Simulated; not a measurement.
# Optical spectrum of V, level by level

Settings are changed, step by step, from a base run on V.

Calculated with an electronic-structure code; DFT, PBE, plane-wave PAW, default files, scalar-relativistic, independent-particle optical response without local fields.

**1. Set-up**

Symmetry: Im-3m, No. 229, cubic system. Conventional cell: a = 3.029 Å, b = 3.029 Å, c = 3.029 Å, α = 90.00°, β = 90.00°, γ = 90.00°. V has 8 V at 2.62 Å nearest.

**2. Spectrum**

The spectrum is a sum over vertical transitions between filled and empty bands at the fixed density, so many empty bands are needed.

Contents of input.yaml:

```yaml
crystal:
  lattice:
    - [-1.51435, 1.51435, 1.51435]
    - [1.51435, -1.51435, 1.51435]
    - [1.51435, 1.51435, -1.51435]
  atoms:
    - { symbol: V, position: [0.0, 0.0, 0.0] }
kpoints:
  mp_grid: { grid: [14, 14, 14] }
scf:
  occupations: { method: fermi_dirac, width: 0.05 }
hamiltonian:
  xc: pbe
  pseudopotentials: { kind: paw }
output:
  optics:
    e_range: [0, 20]
    de: 0.05
    sigma: 0.1
    drude_damping: 0.03
    nscf_kmesh: { grid: [16, 16, 16] }
    bands: { spectra_wanted_up_to: 20 }
```

Command:

```bash
$ dft run input.yaml --threads 4 --pin off --max-ram 8192MiB --backend cpu --events-out ev --progress --plain --runs-dir out
```

Numbers of over 12 decimals in the logs are rounded to 6 here.

What it wrote:

```text
[...]
Crystal: 1 atoms, lattice volume = 13.891 Å³
Basis set: ecut = 420 eV, 249 PW (Γ)
Bands: 11, of which v1, the nominal top of the filled ones, is band 7 counted from 1 (6 counted from 0)
[...]
Space group: Im-3m (ITA 229), of the structure as read, at distance tolerance 2.4e-5 Å
k-points: 104 of 2744
[...]
SCF 1 converged in 7 iterations: F = -2912.414848 eV  dr2 = 1.54e-13
[...]
SCF converged after 7 iterations
Free energy (F): -2912.414848 eV
[...]
Fermi energy:    15.955288 eV
[...]
(head of the table of spectra)
# intraband_term = drude
# n_periodic_directions = 3
# eps1_interband_at_0(xx yy zz xy xz yz) = 100.917631 100.917631 100.917631 -0.000000 0.000000 0.000000
# eps1_interband_at_0_completed(xx yy zz) = 100.977477 100.977477 100.977477
# k_sum = mesh_cells
# eps2_relative_error = 0.0037
# drude_weight_relative_error = 0.0095
# eps1_interband_at_0_relative_error = 0.0067
# f_sum_interband_n_eff(xx yy zz) = 7.132577 7.132577 7.132577
# f_sum_interband_n_eff_momentum_only(xx yy zz) = 4.303670 4.303670 4.303670
# fermi_ev = 15.953731
# fermi_mp_grid = 16 16 16
# fermi_mp_shift = 0 0 0
# occupation_method = fermi_dirac
# smearing_width_ev = 5e-2
# drude_damping_ev = 3e-2
# drude_plasma_energy_squared_ev2(xx yy zz xy xz yz) = 60.259537 60.259537 60.259537 0.000000 0.000000 -0.000000
# drude_plasma_energy_ev(xx yy zz) = 7.762702 7.762702 7.762702
# f_sum_intraband_n_eff(xx yy zz) = 0.607086 0.607086 0.607086
# f_sum_n_eff(xx yy zz) = 7.739663 7.739663 7.739663 of n_electrons = 13.000000
```

Wall time 4.2 s (4 threads of Intel Xeon Platinum 8488C (Sapphire Rapids), shared host); peak memory 0.85 GiB; 13 s of CPU time.

This run has no spin polarisation, although V can carry a moment.

This step gave:

```
main peak of the optical conductivity above 1 eV, first axis : 3.242 eV
Drude plasma energy, first axis                              : 7.763 eV
bands summed                                                 : 18
spectra valid up to                                          : 29.36 eV
program's estimate of the k-sum error in Im epsilon          : 0.37 %
electrons in the f-sum                                       : 7.740
```

The Im ε, any direction has structure finer than the step of the table below, so its rows give means over 0.5 eV, whole bins alone (the curve runs from 0.3 to 20 eV). Peaks (eV: height): 2.05: 27.2, 3.20: 38.6, 6.40: 8.61.

The Im ε, any direction by photon energy; means over each step:

```csv
photon energy (eV),"Im ε, any direction"
1.0,12.8
1.5,16.8
2.0,24.9
2.5,23.5
3.0,34.0
3.5,29.8
4.0,17.0
4.5,7.84
5.0,4.88
5.5,3.33
6.0,2.67
6.5,6.91
7.0,3.65
7.5,2.35
8.0,1.60
8.5,1.07
9.0,0.680
9.5,0.517
10.0,1.71
10.5,1.96
11.0,1.66
11.5,1.89
12.0,2.53
12.5,2.31
13.0,2.13
13.5,1.86
14.0,1.64
14.5,1.50
15.0,1.41
15.5,1.38
16.0,1.41
16.5,1.69
17.0,1.47
17.5,0.994
18.0,0.790
18.5,0.695
19.0,0.712
19.5,0.591
```

**3. Functional LDA**

The cell stays as it is, so only the potential changes with the functional.

This step: DFT, LDA, plane-wave PAW, default files, scalar-relativistic, independent-particle optical response without local fields.

input.yaml, as its differences from that of step 2:

```diff
@@ -12,3 +12,3 @@
 hamiltonian:
-  xc: pbe
+  xc: lda
   pseudopotentials: { kind: paw }
```

What it wrote:

```text
[...]
Crystal: 1 atoms, lattice volume = 13.891 Å³
Basis set: ecut = 420 eV, 249 PW (Γ)
Bands: 11, of which v1, the nominal top of the filled ones, is band 7 counted from 1 (6 counted from 0)
[...]
k-points: 104 of 2744
[...]
SCF 1 converged in 7 iterations: F = -2860.386598 eV  dr2 = 2.78e-14
[...]
SCF converged after 7 iterations
Free energy (F): -2860.386598 eV
[...]
Fermi energy:    15.612478 eV
[...]
(head of the table of spectra)
# intraband_term = drude
# n_periodic_directions = 3
[...]
# eps1_interband_at_0_completed(xx yy zz) = 102.841840 102.841840 102.841840
# k_sum = mesh_cells
# eps2_relative_error = 0.0037
# drude_weight_relative_error = 0.0104
# eps1_interband_at_0_relative_error = 0.0047
# f_sum_interband_n_eff(xx yy zz) = 7.103971 7.103971 7.103971
# f_sum_interband_n_eff_momentum_only(xx yy zz) = 4.307991 4.307991 4.307991
# fermi_ev = 15.615510
# fermi_mp_grid = 16 16 16
# fermi_mp_shift = 0 0 0
# occupation_method = fermi_dirac
# smearing_width_ev = 5e-2
# drude_damping_ev = 3e-2
[...]
# drude_plasma_energy_ev(xx yy zz) = 7.847285 7.847285 7.847285
# f_sum_intraband_n_eff(xx yy zz) = 0.620387 0.620387 0.620387
# f_sum_n_eff(xx yy zz) = 7.724359 7.724359 7.724359 of n_electrons = 13.000000
```

Wall time 3.9 s (4 threads); peak memory 0.84 GiB; 13 s of CPU time.

This step gave:

* main peak of the optical conductivity above 1 eV, first axis: 3.193 eV
* Drude plasma energy, first axis: 7.847 eV
* spectra valid up to: 29.32 eV
* electrons in the f-sum: 7.724

The Im ε has structure finer than the step of the table below, so its rows give means over 1 eV, whole bins alone (the curve runs from 0.3 to 20 eV). Peaks (eV: height): base run 2.0: 27.2, 3.2: 38.6, 6.4: 8.61; functional LDA 2.0: 28.1, 3.1: 39.3, 6.3: 8.48.

The runs together. The Im ε by photon energy; means over each step:

```csv
photon energy (eV),base run,functional LDA
1,14.1,15.0
2,22.9,23.7
3,31.6,32.1
4,17.3,16.7
5,4.95,4.86
6,3.97,4.27
7,4.03,3.64
8,1.63,1.56
9,0.695,0.686
10,1.51,1.44
11,1.68,1.65
12,2.41,2.38
13,2.11,2.05
14,1.65,1.59
15,1.42,1.36
16,1.43,1.35
17,1.46,1.48
18,0.801,0.831
19,0.687,0.714
```

The conductivity's main peak above 1 eV goes from 3.24 to 3.19 eV and the Drude plasma energy along the first axis goes from 7.76 to 7.85 eV, at about the same cost.

**4. Functional r2SCAN**

r2SCAN is a meta-GGA; through the kinetic-energy density it tends to open gaps somewhat over a GGA.

This step: DFT, r2SCAN, plane-wave PAW, default files, scalar-relativistic, independent-particle optical response without local fields.

input.yaml, as its differences from that of step 3:

```diff
@@ -12,3 +12,3 @@
 hamiltonian:
-  xc: lda
+  xc: r2scan
   pseudopotentials: { kind: paw }
```

What it wrote:

```text
[...]
Crystal: 1 atoms, lattice volume = 13.891 Å³
Basis set: ecut = 500 eV, 369 PW (Γ), exchange–correlation on 80×80×80 points (64 copies of the dense FFT grid, shifted against one another)
Bands: 11, of which v1, the nominal top of the filled ones, is band 7 counted from 1 (6 counted from 0)
[...]
k-points: 104 of 2744
[...]
SCF 1 converged in 8 iterations: F = -2917.058357 eV  dr2 = 1.59e-12
[...]
SCF converged after 8 iterations
Free energy (F): -2917.058357 eV
[...]
Fermi energy:    15.886881 eV
[...]
(head of the table of spectra)
# intraband_term = drude
# n_periodic_directions = 3
[...]
# eps1_interband_at_0_completed(xx yy zz) = 96.288641 96.288641 96.288641
# k_sum = mesh_cells
# eps2_relative_error = 0.0040
# drude_weight_relative_error = 0.0068
# eps1_interband_at_0_relative_error = 0.0104
# f_sum_interband_n_eff(xx yy zz) = 7.511238 7.511238 7.511238
# f_sum_interband_n_eff_momentum_only(xx yy zz) = 4.136370 4.136370 4.136370
# fermi_ev = 15.883330
# fermi_mp_grid = 16 16 16
# fermi_mp_shift = 0 0 0
# occupation_method = fermi_dirac
# smearing_width_ev = 5e-2
# drude_damping_ev = 3e-2
[...]
# drude_plasma_energy_ev(xx yy zz) = 7.767293 7.767293 7.767293
# f_sum_intraband_n_eff(xx yy zz) = 0.607804 0.607804 0.607804
# f_sum_n_eff(xx yy zz) = 8.119042 8.119042 8.119042 of n_electrons = 13.000000
```

It took 5.3 s on 4 threads; peak memory 0.89 GiB.

Numbers from this step:

- main peak of the optical conductivity above 1 eV, first axis: 3.512 eV
- Drude plasma energy, first axis: 7.767 eV
- spectra valid up to: 30.79 eV
- program's estimate of the k-sum error in Im epsilon: 0.4 %
- electrons in the f-sum: 8.119

The Im ε has structure finer than the step of the table below, so its rows give means over 0.5 eV, whole bins alone (the curve runs from 0.3 to 20 eV). Peaks (eV: height): base run 2.05: 27.2, 3.20: 38.6, 6.40: 8.61; functional r2SCAN 2.25: 24.3, 3.45: 35.5, 6.85: 8.99.

The runs together. Im ε against photon energy; means over each step:

```csv
photon energy (eV),base run,functional r2SCAN
1.0,12.8,10.7
1.5,16.8,12.1
2.0,24.9,20.8
2.5,23.5,21.4
3.0,34.0,26.1
3.5,29.8,33.4
4.0,17.0,22.7
4.5,7.84,10.7
5.0,4.88,5.65
5.5,3.33,4.16
6.0,2.67,2.72
6.5,6.91,2.58
7.0,3.65,7.07
7.5,2.35,3.52
8.0,1.60,2.27
8.5,1.07,1.53
9.0,0.680,1.00
9.5,0.517,0.621
10.0,1.71,0.565
10.5,1.96,1.93
11.0,1.66,2.03
11.5,1.89,1.70
12.0,2.53,1.59
12.5,2.31,2.52
13.0,2.13,2.37
13.5,1.86,2.19
14.0,1.64,1.98
14.5,1.50,1.75
15.0,1.41,1.59
15.5,1.38,1.49
16.0,1.41,1.44
16.5,1.69,1.44
17.0,1.47,1.56
17.5,0.994,1.67
18.0,0.790,1.08
18.5,0.695,0.830
19.0,0.712,0.692
19.5,0.591,0.675
```

The conductivity's main peak above 1 eV goes from 3.24 to 3.51 eV and the Drude plasma energy along the first axis hardly moves (7.763 to 7.767 eV), at about the same cost.

**5. The ladder**

Times are for 4 threads of Intel Xeon Platinum 8488C (Sapphire Rapids), shared host. Results by setting:

```csv
no.,run,"main peak of the optical conductivity above 1 eV, first axis (eV)","Drude plasma energy, first axis (eV)",time,memory (GiB)
1,spectrum,3.242,7.763,4.2 s,0.85
2,functional LDA,3.193,7.847,3.9 s,0.84
3,functional r2SCAN,3.512,7.767,5.3 s,0.89
```

**6. Summary of results**

```json
{"main peak of the optical conductivity above 1 eV, first axis": "3.24 eV", "Drude plasma energy, first axis": "7.76 eV"}
```

The Drude plasma energy along the first axis moves most in “functional LDA” (+1 %). It changes by under 1 % in “functional r2SCAN”. Along x the bare Drude plasma energy is 7.8 eV; Re ε first rises through zero at 1.45 eV, far lower, because interband transitions screen the carriers. Im ε is 15 there, so the loss peak at that energy is weak. In the base run ε includes the program's bounded estimate of what the bands above those summed add. The carriers' damping of 0.03 eV is typed, not computed; at 0.8 eV the carriers give 26 % of Im ε along the first axis; the rest comes from the sum over bands, which at low energy also holds close bands and the noise of the mesh. The run has no spin polarisation; magnetic order or correlation, untested here, could change the spectrum. The Fermi-Dirac width of 0.05 eV acts as an electron temperature of 580 K in the carriers' term.

[Logs are printed without paths, hosts, clocks, repeated set-up lines and the standing remarks that a program may print on its own settings, such as how far it seeks lower states.]

[Hosts, paths, dates, database ids (printed as entryN), source tags and the programs' standing remarks are cut or masked in the printed files.]
